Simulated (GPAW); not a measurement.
# Cost against accuracy in the optics of LiH, part 2 of 2

Aim: to see which settings the spectrum of LiH depends on, and what each costs. The cell comes from an older database entry, whose edges can differ from later determinations, mostly by under a per cent.

GPAW 26.7.0; DFT, PBE, plane-wave PAW (GPAW data sets), scalar-relativistic, RPA, optical limit.

So far, electronic dielectric constant ε∞, mean over x, y and z (by symmetry where fewer were run): step 3 (dielectric function, RPA) 3.88.

The database entry behind the starting cell differs from later determinations by our own check (the deuteride, about 0.2 % short), so it need not match the best structure at ambient conditions.

## Step 7: Scissors of 1.6 eV

The input, df.py:

```python
from gpaw.response.df import DielectricFunction

df = DielectricFunction('full.gpw', frequencies={'type': 'nonlinear', 'domega0': 0.03, 'omega2': 8},
                        ecut=50,
                        eta=0.15,
                        nbands=17,
                        eshift=1.6,
                        txt='df.txt')
for direction in ['x']:
    df.get_dielectric_function(xc='RPA', direction=direction, filename=f'df_{direction}.csv')
```

Command:

```bash
$ OMP_NUM_THREADS=1 python df.py
```

Numbers of over 12 decimals in the logs are rounded to 6 here.

Log:

```text
Using integrator: PointIntegrator
NonLinearFrequencyDescriptor(from 0.000 to 67.765 eV, 502 points)
Nonperiodic BCs:  [False False False]
Using integrator: PointIntegrator
NonLinearFrequencyDescriptor(from 0.000 to 67.765 eV, 502 points)
Nonperiodic BCs:  [False False False]

Calculating chi0 body with:
    Ground state adapter containing:
    Number of spins: 1
    Number of kpoints: 3375
    Number of irreducible kpoints: 120
    Number of completely occupied states: 1
    Number of partially occupied states: 1

    Linear response parametrization:
    q_c: [0.0, 0.0, 0.0]
[...]
Calculating chi0 optical extensions with:
    Ground state adapter containing:
    Number of spins: 1
    Number of kpoints: 3375
    Number of irreducible kpoints: 120
    Number of completely occupied states: 1
    Number of partially occupied states: 1

    Linear response parametrization:
    Number of frequency points: 502
    Planewave cutoff: 50.0
    Number of bands: 17
    Number of planewaves: 15
    Broadening (eta): 0.15
Integrating chi0 head and wings.

Symmetries of q_c:
    Direct symmetries (Uq -> q): 48
    Indirect symmetries (TUq -> q): 0
In total 48 allowed symmetries.

120 groups of equivalent kpoints. 96.444444% reduction.

Integral kind: spectral function wings
```

Run time: 2.8 s. Hardware: 1 thread of Arm Neoverse V1, shared host; peak memory 0.15 GiB.

Numbers from this step:

```
electronic dielectric constant ε∞, mean over x, y and z (by symmetry where fewer were run) : 3.276
main peak of Im epsilon, first axis                                                        : 8.792 eV
```

The Im ε has structure finer than the step of the table below, so its rows give means over 0.5 eV, whole bins alone (the curve runs from 0 to 14.0 eV). Peaks (eV: height): base run 4.29: 3.79, 5.22: 4.28, 7.21: 5.62, 8.09: 4.46; scissors of 1.6 eV 5.87: 3.81, 6.82: 4.30, 8.77: 5.66, 9.68: 4.51.

The runs together. The Im ε by photon energy; means over each step:

| photon energy (eV) | base run | scissors of 1.6 eV |
| --- | --- | --- |
| 0.5 | 0.0163 | 0.00662 |
| 1.0 | 0.0356 | 0.0138 |
| 1.5 | 0.0632 | 0.0221 |
| 2.0 | 0.113 | 0.0326 |
| 2.5 | 0.255 | 0.0472 |
| 3.0 | 1.21 | 0.0697 |
| 3.5 | 2.76 | 0.111 |
| 4.0 | 3.30 | 0.218 |
| 4.5 | 2.76 | 0.963 |
| 5.0 | 3.73 | 2.47 |
| 5.5 | 3.14 | 3.24 |
| 6.0 | 3.76 | 3.09 |
| 6.5 | 4.50 | 3.33 |
| 7.0 | 5.03 | 3.48 |
| 7.5 | 4.13 | 3.45 |
| 8.0 | 4.03 | 4.55 |
| 8.5 | 2.80 | 4.81 |
| 9.0 | 2.03 | 4.56 |
| 9.5 | 1.91 | 4.05 |
| 10.0 | 1.33 | 3.12 |
| 10.5 | 0.949 | 2.15 |
| 11.0 | 1.14 | 1.96 |
| 11.5 | 1.02 | 1.53 |
| 12.0 | 1.02 | 0.981 |
| 12.5 | 0.834 | 1.10 |
| 13.0 | 0.865 | 1.07 |
| 13.5 | 0.672 | 1.03 |

ε∞ goes from 3.88 to 3.28 and the main peak goes from 7.19 to 8.79 eV, at about the same cost with the bands' step included (this step alone took 2.8 s, against 3.1 s).

## Step 8: Scissors of 2 eV

Edit df.py of step 7 so:

```diff
@@ -6,3 +6,3 @@
                         nbands=17,
-                        eshift=1.6,
+                        eshift=2.0,
                         txt='df.txt')
```

Command:

```bash
$ OMP_NUM_THREADS=1 python df.py
```

Log:

```text
Using integrator: PointIntegrator
NonLinearFrequencyDescriptor(from 0.000 to 67.765 eV, 502 points)
Nonperiodic BCs:  [False False False]
Using integrator: PointIntegrator
NonLinearFrequencyDescriptor(from 0.000 to 67.765 eV, 502 points)
Nonperiodic BCs:  [False False False]

Calculating chi0 body with:
    Ground state adapter containing:
    Number of spins: 1
    Number of kpoints: 3375
    Number of irreducible kpoints: 120
    Number of completely occupied states: 1
    Number of partially occupied states: 1

    Linear response parametrization:
    q_c: [0.0, 0.0, 0.0]
[...]
Calculating chi0 optical extensions with:
    Ground state adapter containing:
    Number of spins: 1
    Number of kpoints: 3375
    Number of irreducible kpoints: 120
    Number of completely occupied states: 1
    Number of partially occupied states: 1

    Linear response parametrization:
    Number of frequency points: 502
    Planewave cutoff: 50.0
    Number of bands: 17
    Number of planewaves: 15
    Broadening (eta): 0.15
Integrating chi0 head and wings.

Symmetries of q_c:
    Direct symmetries (Uq -> q): 48
    Indirect symmetries (TUq -> q): 0
In total 48 allowed symmetries.

120 groups of equivalent kpoints. 96.444444% reduction.

Integral kind: spectral function wings
```

The job ended after 2.8 s (1 thread; peak memory 0.15 GiB).

Numbers from this step:

```
electronic dielectric constant ε∞, mean over x, y and z (by symmetry where fewer were run) : 3.166
main peak of Im epsilon, first axis                                                        : 9.192 eV
```

The Im ε has structure finer than the step of the table below, so its rows give means over 0.5 eV, whole bins alone (the curve runs from 0 to 14.0 eV). Peaks (eV: height): base run 4.29: 3.79, 5.22: 4.28, 7.21: 5.62, 8.09: 4.46; scissors of 2 eV 6.28: 3.83, 7.21: 4.33, 9.22: 5.67, 10.10: 4.47.

The runs together. Im ε against photon energy; means over each step:

| photon energy (eV) | base run | scissors of 2 eV |
| --- | --- | --- |
| 0.5 | 0.0163 | 0.00553 |
| 1.0 | 0.0356 | 0.0114 |
| 1.5 | 0.0632 | 0.0182 |
| 2.0 | 0.113 | 0.0264 |
| 2.5 | 0.255 | 0.0372 |
| 3.0 | 1.21 | 0.0527 |
| 3.5 | 2.76 | 0.0775 |
| 4.0 | 3.30 | 0.125 |
| 4.5 | 2.76 | 0.267 |
| 5.0 | 3.73 | 1.22 |
| 5.5 | 3.14 | 2.79 |
| 6.0 | 3.76 | 3.33 |
| 6.5 | 4.50 | 2.79 |
| 7.0 | 5.03 | 3.76 |
| 7.5 | 4.13 | 3.18 |
| 8.0 | 4.03 | 3.79 |
| 8.5 | 2.80 | 4.55 |
| 9.0 | 2.03 | 5.08 |
| 9.5 | 1.91 | 4.19 |
| 10.0 | 1.33 | 4.08 |
| 10.5 | 0.949 | 2.84 |
| 11.0 | 1.14 | 2.07 |
| 11.5 | 1.02 | 1.94 |
| 12.0 | 1.02 | 1.36 |
| 12.5 | 0.834 | 0.969 |
| 13.0 | 0.865 | 1.16 |
| 13.5 | 0.672 | 1.04 |

ε∞ goes from 3.88 to 3.17 and the main peak goes from 7.19 to 9.19 eV, at about the same cost with the bands' step included (this step alone took 2.8 s, against 3.1 s).

## Step 9: Runs side by side

Times include the step that made the bands; memory is that of the last step alone.

Times are for 1 thread of Arm Neoverse V1, shared host. Results by setting:

| no. | run | electronic dielectric constant ε∞, mean over x, y and z (by symmetry where fewer were run) | main peak of Im epsilon, first axis (eV) | time | memory (GiB) |
| --- | --- | --- | --- | --- | --- |
| 1 | dielectric function, RPA | 3.880 | 7.195 | 20 s | 0.15 |
| 2 | scissors of 0.4 eV | 3.696 | 7.596 | 20 s | 0.15 |
| 3 | scissors of 0.8 eV | 3.537 | 7.997 | 19 s | 0.15 |
| 4 | scissors of 1.2 eV | 3.398 | 8.386 | 20 s | 0.15 |
| 5 | scissors of 1.6 eV | 3.276 | 8.792 | 19 s | 0.15 |
| 6 | scissors of 2 eV | 3.166 | 9.192 | 19 s | 0.15 |

## Step 10: What came out

```yaml
electronic_dielectric_constant_eps_infinity_mean_over_x_y_and_z_by_symmetry_where_fewer_were_run_rpa: 3.88
main_peak_of_im_epsilon_first_axis: 7.19 eV
```

ε∞ moves most in “scissors of 2 eV” (-18 %), “scissors of 1.6 eV” (-16 %) and “scissors of 1.2 eV” (-12 %). On the mesh the gap is 3.10 eV and the least direct gap 3.10 eV. Across the runs of step 9 the electronic dielectric constant ε∞, mean over x, y and z (by symmetry where fewer were run) runs from 3.17 (scissors of 2 eV) to 3.88 (dielectric function, RPA). Excitons and phonon-assisted transitions are missing; PBE gaps are as a rule too small, which pulls the onset down and ε∞ up. The sum runs over mesh points, so small or evenly spaced maxima can still be ripples of the mesh.

[Machine, clock and banner lines and Python warnings are left out of the logs.]

[Logs are printed without paths, hosts, clocks, repeated set-up lines and the standing remarks that a program may print on its own settings, such as how far it seeks lower states.]

[Hosts, paths, dates, database ids (printed as entryN), source tags and the programs' standing remarks are cut or masked in the printed files.]
